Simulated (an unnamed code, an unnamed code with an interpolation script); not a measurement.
# Na3Sb (P6_3/mmc): what limits a Wannier interpolation of GW

Aim: vary the Wannier model and the GW settings for Na3Sb (P6_3/mmc) and see what the interpolated bands lose.

Method: maximally localised Wannier functions, LDA, plane waves, PAW; PAW set soft_1, in the unnamed code.

**1. Set-up**

The structure is hexagonal, space group P6_3/mmc (No. 194). Conventional cell: a = 5.355 Å, b = 5.355 Å, c = 9.496 Å, α = 90.00°, β = 90.00°, γ = 120.00°. Nearest to Na lie 3 Sb at 3.09 Å and 6 Na at 3.47 Å. Nearest to Na lie 4 Sb at 3.16 to 3.47 Å and 7 Na at 3.17 to 3.47 Å. Nearest to Sb lie 11 Na at 3.09 to 3.47 Å. Farther neighbours are not listed.

The cell and positions come from the Crystallography Open Database and are kept as given unless a step says otherwise. Spin-orbit coupling is left out unless a step names it.

**2. Wannier model on 12×12×4**

Localised functions give a small Hamiltonian that interpolates between mesh points at no cost.

File input.yaml:

```yaml
crystal:
  lattice:
    - [5.355, 0.0, 0.0]
    - [-2.6775, 4.6375660373, 0.0]
    - [0.0, 0.0, 9.496]
  atoms:
    - { symbol: Na, position: [0.0, 0.0, 0.25] }
    - { symbol: Na, position: [0.0, 0.0, 0.75] }
    - { symbol: Na, position: [0.3333333333, 0.6666666667, 0.583] }
    - { symbol: Na, position: [0.6666666667, 0.3333333333, 0.083] }
    - { symbol: Na, position: [0.3333333333, 0.6666666667, 0.917] }
    - { symbol: Na, position: [0.6666666667, 0.3333333333, 0.417] }
    - { symbol: Sb, position: [0.3333333333, 0.6666666667, 0.25] }
    - { symbol: Sb, position: [0.6666666667, 0.3333333333, 0.75] }
kpoints:
  mp_grid: { grid: [6, 6, 2] }
hamiltonian:
  xc: lda
  pseudopotentials: { kind: paw, paw: { folder: soft_1 }, xc_functional: pbe }
scf:
  occupations: { method: fixed }
  n_extra_bands: 125
output:
  wannier:
    kmesh: [12, 12, 4]
    projections: [{ species: Na, l: s, shell: 3 }, { species: Sb, l: p, shell: 5 }]
    minimise: true
    write_hr: true
    seedname: w
    conv_tol: 1.0e-06
    max_iter: 20000
    stability_check: false
    disentanglement:
      window: [0.99, 11.1]
      frozen_window: [0.99, 4.84]
      conv_tol: 1.0e-08
```

Launch:

```sh
$ dft run input.yaml --threads 2 --pin off --max-ram 92160MiB --backend cuda --events-out ev --progress --plain --runs-dir out --devices 1 --max-vram 13GiB
```

Numbers of over 12 decimals in the logs are rounded to 6 here.

What it wrote:

```text
scf.n_extra_bands = 125 over 42 filled bands (N_el = 84.0): the run solves 167 bands
GPUs: using 1 of 1 available (devices: 1).
Engine: dft, x86_64-unknown-linux-gnu
Pseudopotentials: kind: paw
Pseudopotential: Na, paw, valence charge 9, recommended cutoff 420 eV (normal), soft_1/Na.paw
Pseudopotential: Sb, paw, valence charge 15, recommended cutoff 420 eV (normal), soft_1/Sb.paw
Functional definition: SPW92
  exchange = slater_x
  correlation = pw_c
device memory: the entry about to start is reckoned to put 3.8 GiB on a device that reports 50.6 GiB free (of which the cap on the GPU budget leaves the run 13.0 GiB)
GPU FFT provider: cuFFT
GPU libraries: cuBLAS 13.8.2, cuFFT 12.4.0, cuSOLVER 12.3.4
Crystal: 8 atoms, lattice volume = 235.825 Å³
Basis set: ecut = 420 eV, 4585 PW (Γ)
Bands: 167, of which v1, the nominal top of the filled ones, is band 42 counted from 1 (41 counted from 0)
Symmetry: 24 space group operations
Space group: P63/mmc (ITA 194), of the structure as read, at distance tolerance 6.2e-5 Å
k-points: 14 of 72
Non-local potential: Na, projectors of the file, l = 0: 3, l = 1: 2, l = 2: 1
Non-local potential: Sb, projectors of the file, l = 0: 2, l = 1: 2, l = 2: 2, l = 3: 1
PAW form: soft (Blöchl's): semilocal exchange-correlation on the pseudo side does not see the compensation charge
PAW frozen core: Na, regenerated for the run's functional, and the local potential with it (the file was generated under x = pbe(κ = 0.804, μ = 0.219515), c = pbe(β = 0.066725))
PAW frozen core: Sb, regenerated for the run's functional, and the local potential with it (the file was generated under x = pbe(κ = 0.804, μ = 0.219515), c = pbe(β = 0.066725))
PAW one-centre angular grid: Na, 110 points (default); XC on 64 Gauss nodes
PAW one-centre angular grid: Sb, 590 points (default); XC on 64 Gauss nodes
Initial density: superposition of atomic densities (chi_scale 0.1, normalization cell, long waves kept (reshape's long-wave potential 0.00 eV rms))
Initial wavefunctions: pseudopotential atomic-orbital guess
GPU buffer pool allocated for 82944 grid points (all kernels)
GPU transforms: local potential and band sums: pruned to the plane-wave sphere, on 36×36×64
Functional: x = slater, c = lda
SCF iter   1: F=—  HF=-21476.467844 eV  |F-HF|=—  |Δ(HF+E_count)|=         —  Δρ=3.56e-2  dr2=3.52e0  ethr=3.10e-3  ⟨swp⟩=4.6  Hψ=7975  notcnv=0  defer=1715
preconditioner: auto → Resta (q_TF=auto, 2.297 Å⁻¹)  ε∞=1.2  [insulator: Δε(μ)=0.007 eV  Ē_g=22.334 eV  n_scr=36 (ndim 8)  ℏωp=9.7 eV  f_vac=0.000  ε∞_Penn≈1.2]
SCF iter   2: F=—  HF=-21475.089840 eV  |F-HF|=—  |Δ(HF+E_count)|=    1.38e0  Δρ=9.56e-3  dr2=3.78e-1  ethr=3.10e-3  ⟨swp⟩=2.1  Hψ=3211  notcnv=0  defer=1710
[...]
SCF iter   6: F=—  HF=-21475.026209 eV  |F-HF|=—  |Δ(HF+E_count)|=   1.65e-5  Δρ=6.06e-5  dr2=1.24e-5  ethr=9.80e-7  ⟨swp⟩=2.6  Hψ=1219  notcnv=0  defer=1654
SCF iter   7: F=—  HF=-21475.026129 eV  |F-HF|=—  |Δ(HF+E_count)|=   7.94e-5  Δρ=4.82e-6  dr2=8.76e-8  ethr=1.19e-10  ⟨swp⟩=12.4  Hψ=19159  notcnv=0
SCF iter   8: F=-21475.026130 eV  HF=-21475.026130 eV  |F-HF|=5.42e-10  |Δ(HF+E_count)|=   1.54e-8  Δρ=7.35e-7  dr2=1.54e-9  ethr=1.04e-10  ⟨swp⟩=1.0  Hψ=3584  notcnv=0
SCF 1 converged in 8 iterations: F = -21475.026130 eV  dr2 = 1.54e-9
[...]
device memory: the entry about to start is reckoned to put 4.3 GiB (of the 4.5 GiB reckoned in all, the device holds 0.2 GiB already) on a device that reports 48.2 GiB free (of which the cap on the GPU budget leaves the run 12.8 GiB)
NSCF: frozen V_eff on 14 k-points
[...]
device memory: the entry about to start is reckoned to put 3.8 GiB on a device that reports 44.6 GiB free (of which the cap on the GPU budget leaves the run 13.0 GiB)
NSCF: frozen V_eff on 61 k-points
the Wannier pass solved 61 of the 576 points of its mesh, and has the states at the others by symmetry: states obtained by the crystal's operations at points that were solved too leave a residual of 4.92e-13 eV (read by the count's bands and the next), within 6.67e-6 eV
SCF converged after 8 iterations
Free energy (F): -21475.026130 eV
Harris-Foulkes:  -21475.026130 eV  (|F-HF|=5.42e-10)
Internal energy: -21475.026130 eV  (E = F + TS)
E sigma→0 (E₀):  -21475.026130 eV
Fermi energy:    3.418320 eV
--- Per-component energies (eV) ---
  E_band       = -1781.415128
  E_kinetic    = 1008.352961
  E_local      = -12776.245934  (includes V_loc(G=0)·N_el)
  E_nonlocal   = 2464.268519
  E_hartree    = 4653.661573
  E_xc         = -411.917941
  E_vxc        = -462.322464  (∫ρ·V_xc dr)
  E_paw        = -10443.647422  (= ΣΔE_a)
  E_vpaw       = -1322.792841  (= ΣTr[D̂ρ^β])
  E_aug_tail   = 0.000344  (compensation charges beyond the density's cutoff)
  E_ewald      = -5971.461191
  E_core_change = 1.962962  (= ΣΔE_core)
  E_smearing   = -0.000000  (= −TS)
  E_closure    = -0.000000  (closes the sum)
  Σ components = -21475.026130   (vs F -21475.026130, Δ=0.00e0)
--- Band table (eV; the first three rows and the last of 14) ---
  k-point 0: bands = [... 38 lower, 3.2546, 3.2546, 3.4183, 3.4183, 3.7358, 5.1766, 7.0829, 7.1830, ... 121 higher]
  k-point 1: bands = [... 38 lower, 3.3349, 3.3349, 3.3349, 3.3349, 5.0147, 5.0147, 6.9449, 6.9449, ... 121 higher]
  k-point 2: bands = [... 38 lower, 2.6094, 3.0820, 3.1828, 3.3491, 4.6638, 5.8309, 6.6825, 6.8186, ... 121 higher]
  k-point 13: bands = [... 38 lower, 1.8576, 1.8576, 2.9317, 2.9317, 5.7137, 5.7137, 5.8244, 5.8244, ... 121 higher]
Wannier search: line search 1 of at most 20000: gauge-dependent spread (as the search counts it) 6.2467828 Å², largest recent change 8.2e-1 Å² against conv_tol 1.0e-6 Å², 0 stops escaped
WARN: <dir> 650 periodic images of 596 elements of H(R) lie 4.88e-4 to 1.95e-3 Å beyond their element's nearest image, near the 9.77e-4 Å window within which an element is shared among its images; whether they share it moves the interpolated H(k) by 2.2e-3 eV (Frobenius norm, root mean square over the Brillouin zone); at the model's own mesh points H(k) does not change
```

It took 42 s on 1 × NVIDIA H100 80GB HBM3 (shared by 6 runs) with 2 threads of AMD EPYC 7R13 (Zen 3), shared host; peak memory 3 GiB; 47 s of CPU time.

This step gave:

```yaml
gauge_invariant_spread: 61.02 Å²
diagonal_spread: 0.3111 Å²
off_diagonal_spread: 4.671 Å²
total_spread: 66.00 Å²
least_projectability: 0.3724
localisation_steps: 43
disentanglement_steps: 712
r_m_s_interpolation_error: 9.28e-4 eV
r_m_s_error_near_the_gap: 9.03e-4 eV
```

Near the gap the model misses directly solved bands by 0.9 meV r.m.s. and by 8 meV at most in the window tested. This tests the starting bands, not the corrections carried with them.

**3. Wannier model on 6×6×2**

Edit input.yaml of step 2 so:

```diff
@@ -24,3 +24,3 @@
   wannier:
-    kmesh: [12, 12, 4]
+    kmesh: [6, 6, 2]
     projections: [{ species: Na, l: s, shell: 3 }, { species: Sb, l: p, shell: 5 }]
```

What it wrote:

```text
[...]
GPUs: using 1 of 1 available (devices: 1).
[...]
GPU FFT provider: cuFFT
GPU libraries: cuBLAS 13.8.2, cuFFT 12.4.0, cuSOLVER 12.3.4
Crystal: 8 atoms, lattice volume = 235.825 Å³
Basis set: ecut = 420 eV, 4585 PW (Γ)
Bands: 167, of which v1, the nominal top of the filled ones, is band 42 counted from 1 (41 counted from 0)
Symmetry: 24 space group operations
[...]
k-points: 14 of 72
[...]
GPU buffer pool allocated for 82944 grid points (all kernels)
[...]
SCF iter   1: F=—  HF=-21476.467844 eV  |F-HF|=—  |Δ(HF+E_count)|=         —  Δρ=3.56e-2  dr2=3.52e0  ethr=3.10e-3  ⟨swp⟩=4.6  Hψ=7975  notcnv=0  defer=1715
[...]
SCF iter   8: F=-21475.026130 eV  HF=-21475.026130 eV  |F-HF|=5.42e-10  |Δ(HF+E_count)|=   1.54e-8  Δρ=7.35e-7  dr2=1.54e-9  ethr=1.04e-10  ⟨swp⟩=1.0  Hψ=3584  notcnv=0
SCF 1 converged in 8 iterations: F = -21475.026130 eV  dr2 = 1.54e-9
[...]
NSCF: frozen V_eff on 14 k-points
[...]
SCF converged after 8 iterations
Free energy (F): -21475.026130 eV
[...]
Internal energy: -21475.026130 eV  (E = F + TS)
E sigma→0 (E₀):  -21475.026130 eV
Fermi energy:    3.418320 eV
[...]
--- Band table (eV; the first three rows and the last of 14) ---
  k-point 0: bands = [... 38 lower, 3.2546, 3.2546, 3.4183, 3.4183, 3.7358, 5.1766, 7.0829, 7.1830, ... 121 higher]
  k-point 1: bands = [... 38 lower, 3.3349, 3.3349, 3.3349, 3.3349, 5.0147, 5.0147, 6.9449, 6.9449, ... 121 higher]
  k-point 2: bands = [... 38 lower, 2.6094, 3.0820, 3.1828, 3.3491, 4.6638, 5.8309, 6.6825, 6.8186, ... 121 higher]
  k-point 13: bands = [... 38 lower, 1.8576, 1.8576, 2.9317, 2.9317, 5.7137, 5.7137, 5.8244, 5.8244, ... 121 higher]
[...]
```

Elapsed: 14 s, on 1 × NVIDIA H100 80GB HBM3 (shared by 6 runs) with 2 threads; peak memory 1.2 GiB.

Numbers from this step:

| Item | Value |
| --- | --- |
| gauge-invariant spread | 52.53 Å² |
| diagonal spread | 0.1152 Å² |
| off-diagonal spread | 4.246 Å² |
| total spread | 56.89 Å² |
| least projectability | 0.4430 |
| localisation steps | 21 |
| disentanglement steps | 235 |
| r.m.s. interpolation error | 0.009244 eV |
| r.m.s. error near the gap | 0.009305 eV |

Near the gap the model misses directly solved bands by 9.3 meV r.m.s. and by 54 meV at most in the window tested. This tests the starting bands, not the corrections carried with them.

Frozen up to 1.42 eV; above it the model need not follow the bands. The electronic bands at the labelled points (eV, zero at the valence-band top; v1 is the highest filled band, c1 the lowest empty one):

```tsv
point	v4	v3	v2	v1	c1	c2	c3	c4
Γ	-0.16	-0.16	0.00	0.00	0.32	1.76	4.16	5.47
halfway	-1.24	-0.47	-0.29	-0.15	1.65	2.53	3.75	3.87
M	-1.27	-0.71	-0.69	-0.31	1.87	2.26	3.07	3.96
halfway	-1.17	-1.15	-0.77	-0.73	2.76	3.17	3.26	3.87
K	-1.63	-1.19	-0.91	-0.91	3.57	3.63	3.63	4.04
halfway	-1.40	-0.65	-0.41	-0.32	2.18	3.07	3.41	3.84
Γ	-0.16	-0.16	0.00	0.00	0.32	1.76	4.16	5.47
halfway	-0.14	-0.14	-0.02	-0.02	0.93	1.74	3.70	4.97
A	-0.08	-0.08	-0.08	-0.08	1.60	1.60	3.58	3.58
halfway	-0.82	-0.82	-0.32	-0.32	2.15	2.15	3.16	3.16
L	-0.70	-0.70	-0.52	-0.52	1.62	1.62	2.83	2.83
halfway	-1.10	-1.10	-0.53	-0.53	2.15	2.15	3.32	3.32
H	-1.56	-1.56	-0.49	-0.49	2.44	2.44	4.21	4.21
halfway	-0.82	-0.82	-0.54	-0.54	2.36	2.36	3.40	3.40
A	-0.08	-0.08	-0.08	-0.08	1.60	1.60	3.58	3.58
jump to L	-0.70	-0.70	-0.52	-0.52	1.62	1.62	2.83	2.83
halfway	-1.12	-0.65	-0.57	-0.38	1.77	1.89	3.07	3.17
M	-1.27	-0.71	-0.69	-0.31	1.87	2.26	3.07	3.96
jump to H	-1.56	-1.56	-0.49	-0.49	2.44	2.44	4.21	4.21
halfway	-1.74	-1.31	-0.71	-0.71	2.98	2.98	3.70	4.33
K	-1.63	-1.19	-0.91	-0.91	3.57	3.63	3.63	4.04
```

The same for Kohn-Sham, solved directly:

```tsv
point	v4	v3	v2	v1	c1	c2	c3	c4
Γ	-0.16	-0.16	0.00	0.00	0.32	1.76	3.66	3.76
M	-1.27	-0.71	-0.69	-0.31	1.82	1.84	2.11	3.62
K	-1.63	-1.19	-0.91	-0.91	1.44	3.47	3.63	3.63
Γ	-0.16	-0.16	0.00	0.00	0.32	1.76	3.66	3.76
A	-0.08	-0.08	-0.08	-0.08	1.60	1.60	3.53	3.53
L	-0.70	-0.70	-0.52	-0.52	1.43	1.43	2.81	2.81
H	-1.56	-1.56	-0.49	-0.49	2.30	2.30	2.41	2.41
A	-0.08	-0.08	-0.08	-0.08	1.60	1.60	3.53	3.53
L	-0.70	-0.70	-0.52	-0.52	1.43	1.43	2.81	2.81
M	-1.27	-0.71	-0.69	-0.31	1.82	1.84	2.11	3.62
H	-1.56	-1.56	-0.49	-0.49	2.30	2.30	2.41	2.41
K	-1.63	-1.19	-0.91	-0.91	1.44	3.47	3.63	3.63
```

**4. A faulty Wannier input**

Edit input.yaml of step 3 so:

```diff
@@ -25,3 +25,3 @@
     kmesh: [6, 6, 2]
-    projections: [{ species: Na, l: s, shell: 3 }, { species: Sb, l: p, shell: 5 }]
+    projections: [{ species: Sb, l: p, shell: 5 }]
     minimise: true
```

What it wrote:

```text
scf.n_extra_bands = 125 over 42 filled bands (N_el = 84.0): the run solves 167 bands
GPUs: using 1 of 1 available (devices: 1).
Engine: dft, x86_64-unknown-linux-gnu
Pseudopotentials: kind: paw
Pseudopotential: Na, paw, valence charge 9, recommended cutoff 420 eV (normal), soft_1/Na.paw
Pseudopotential: Sb, paw, valence charge 15, recommended cutoff 420 eV (normal), soft_1/Sb.paw
Functional definition: SPW92
  exchange = slater_x
  correlation = pw_c
device memory: the entry about to start is reckoned to put 3.8 GiB on a device that reports 37.7 GiB free (of which the cap on the GPU budget leaves the run 13.0 GiB)
GPU FFT provider: cuFFT
GPU libraries: cuBLAS 13.8.2, cuFFT 12.4.0, cuSOLVER 12.3.4
Crystal: 8 atoms, lattice volume = 235.825 Å³
Basis set: ecut = 420 eV, 4585 PW (Γ)
Bands: 167, of which v1, the nominal top of the filled ones, is band 42 counted from 1 (41 counted from 0)
Symmetry: 24 space group operations
Space group: P63/mmc (ITA 194), of the structure as read, at distance tolerance 6.2e-5 Å
k-points: 14 of 72
Non-local potential: Na, projectors of the file, l = 0: 3, l = 1: 2, l = 2: 1
Non-local potential: Sb, projectors of the file, l = 0: 2, l = 1: 2, l = 2: 2, l = 3: 1
PAW form: soft (Blöchl's): semilocal exchange-correlation on the pseudo side does not see the compensation charge
PAW frozen core: Na, regenerated for the run's functional, and the local potential with it (the file was generated under x = pbe(κ = 0.804, μ = 0.219515), c = pbe(β = 0.066725))
[...]
NSCF: frozen V_eff on 18 k-points
the Wannier pass solved 18 of the 72 points of its mesh, and has the states at the others by symmetry: states obtained by the crystal's operations at points that were solved too leave a residual of 4.65e-13 eV (read by the count's bands and the next), within 8.33e-6 eV
SCF converged after 8 iterations
Free energy (F): -21475.026130 eV
Harris-Foulkes:  -21475.026130 eV  (|F-HF|=5.42e-10)
Internal energy: -21475.026130 eV  (E = F + TS)
E sigma→0 (E₀):  -21475.026130 eV
Fermi energy:    3.418320 eV
--- Per-component energies (eV) ---
  E_band       = -1781.415128
  E_kinetic    = 1008.352961
  E_local      = -12776.245934  (includes V_loc(G=0)·N_el)
  E_nonlocal   = 2464.268519
  E_hartree    = 4653.661573
  E_xc         = -411.917941
  E_vxc        = -462.322464  (∫ρ·V_xc dr)
  E_paw        = -10443.647422  (= ΣΔE_a)
  E_vpaw       = -1322.792841  (= ΣTr[D̂ρ^β])
  E_aug_tail   = 0.000344  (compensation charges beyond the density's cutoff)
  E_ewald      = -5971.461191
  E_core_change = 1.962962  (= ΣΔE_core)
  E_smearing   = -0.000000  (= −TS)
  E_closure    = -0.000000  (closes the sum)
  Σ components = -21475.026130   (vs F -21475.026130, Δ=0.00e0)
--- Band table (eV; the first three rows and the last of 14) ---
  k-point 0: bands = [... 38 lower, 3.2546, 3.2546, 3.4183, 3.4183, 3.7358, 5.1766, 7.0829, 7.1830, ... 121 higher]
  k-point 1: bands = [... 38 lower, 3.3349, 3.3349, 3.3349, 3.3349, 5.0147, 5.0147, 6.9449, 6.9449, ... 121 higher]
  k-point 2: bands = [... 38 lower, 2.6094, 3.0820, 3.1828, 3.3491, 4.6638, 5.8309, 6.6825, 6.8186, ... 121 higher]
  k-point 13: bands = [... 38 lower, 1.8576, 1.8576, 2.9317, 2.9317, 5.7137, 5.7137, 5.8244, 5.8244, ... 121 higher]
WARN: one of the run's output files is refused, and neither it nor the files that depend on it are written in full: <dir> frozen window holds 7 > num_wann = 6 bands at ik = 0 (ik counts from 0, the k-points of the .win, .mmn and .eig files from 1)
```

Run time: 13 s. Hardware: 1 × NVIDIA H100 80GB HBM3 (shared by 6 runs) with 2 threads; peak memory 1.2 GiB.

The run ended with an error after its SCF cycle had converged; no result of it is taken.

The fault put into this input: trial orbitals that do not span the target bands.

**5. G0W0: 6×6×2 mesh, 793 empty bands, screening to 130 eV, PAW set soft_1 files**

G0W0 replaces the xc potential by the self-energy, built once from these orbitals. Only a window of levels is corrected, while the sums run over the empty bands that the input names.

This step: G0W0 on LDA, plane waves, PAW; PAW set soft_1.

input.yaml, the sections that differ from step 4:

```yaml
scf:
  occupations: { method: fixed }
gw:
  n_empty_bands: 793
  ecut_chi: 130.0
  qp_bands: [v6, c2]
  screening: { model: contour_deformation }
# crystal, kpoints, hamiltonian: as in step 4
# output: removed
```

What it wrote:

```text
GPUs: using 1 of 1 available (devices: 1).
[...]
GPU FFT provider: cuFFT
GPU libraries: cuBLAS 13.8.2, cuFFT 12.4.0, cuSOLVER 12.3.4
Crystal: 8 atoms, lattice volume = 235.825 Å³
Basis set: ecut = 420 eV, 4585 PW (Γ)
Bands: 51, of which v1, the nominal top of the filled ones, is band 42 counted from 1 (41 counted from 0)
Symmetry: 24 space group operations
[...]
k-points: 14 of 72
[...]
13    40      1.8577   -11.9253     1.7308    -9.8656  0.6180     1.5002     1.5288  root ?
    13    41      2.9316   -12.7933     1.2253   -11.2005  0.6566     2.5319     2.5641  root
    13    42      2.9316   -12.7933     1.2253   -11.2005  0.6566     2.5319     2.5641  root
    13    43      5.7137    -4.3454    -3.5296    -8.0884  0.6884     5.9358     5.9271  root
    13    44      5.7137    -4.3454    -3.5296    -8.0884  0.6884     5.9358     5.9271  root
[key lines of the parts left out:]
SCF converged after 8 iterations
Free energy (F): -21475.026130 eV
Fermi energy:    3.418307 eV
```

Wall time 2.2 min (1 × NVIDIA H100 80GB HBM3 (shared by 6 runs) with 2 threads); peak memory 2.6 GiB.

The G0W0 gap on the mesh is 0.859 eV.

**6. G0W0: 3×3×1 mesh, 793 empty bands, screening to 130 eV, PAW set soft_1 files**

Edit input.yaml of step 5 so:

```diff
@@ -15,3 +15,3 @@
 kpoints:
-  mp_grid: { grid: [6, 6, 2] }
+  mp_grid: { grid: [3, 3, 1] }
 hamiltonian:
```

What it wrote:

```text
GPUs: using 1 of 1 available (devices: 1).
[...]
GPU FFT provider: cuFFT
GPU libraries: cuBLAS 13.8.2, cuFFT 12.4.0, cuSOLVER 12.3.4
Crystal: 8 atoms, lattice volume = 235.825 Å³
Basis set: ecut = 420 eV, 4585 PW (Γ)
Bands: 51, of which v1, the nominal top of the filled ones, is band 42 counted from 1 (41 counted from 0)
Symmetry: 24 space group operations
[...]
k-points: 3 of 9
[...]
0    44      5.1808    -5.4567    -3.7261    -9.4414  0.7122     5.4446     5.4394  root
[...]
2    41      2.5577   -12.3481     1.5580   -10.4346  0.6681     2.1924     2.2022  root
     2    42      2.5577   -12.3481     1.5580   -10.4346  0.6681     2.1924     2.2022  root
     2    43      4.8601    -3.3473    -3.3440    -6.6619  0.7095     4.8308     4.8307  root
     2    44      6.9041    -4.5917    -3.9374    -8.4865  0.6642     6.8617     6.8615  root
[key lines of the parts left out:]
SCF converged after 8 iterations
Free energy (F): -21474.834497 eV
Fermi energy:    3.460512 eV
```

The job ended after 14 s (1 × NVIDIA H100 80GB HBM3 (shared by 6 runs) with 2 threads; peak memory 1.6 GiB; 14 s of CPU time).

The G0W0 gap on the mesh is 0.805 eV.

(Continued in part 2 of 2.)

[Paths, hosts, dates, memory and timing lines, banners, echoed tables and standing remarks are left out of the program output.]

[Logs are printed without paths, hosts, clocks, repeated set-up lines and the standing remarks that a program may print on its own settings, such as how far it seeks lower states.]

[Runs of the session that timed out or met a known fault of the program may be left out.]

[Hosts, paths, dates, database ids (printed as entryN), source tags and the programs' standing remarks are cut or masked in the printed files.]
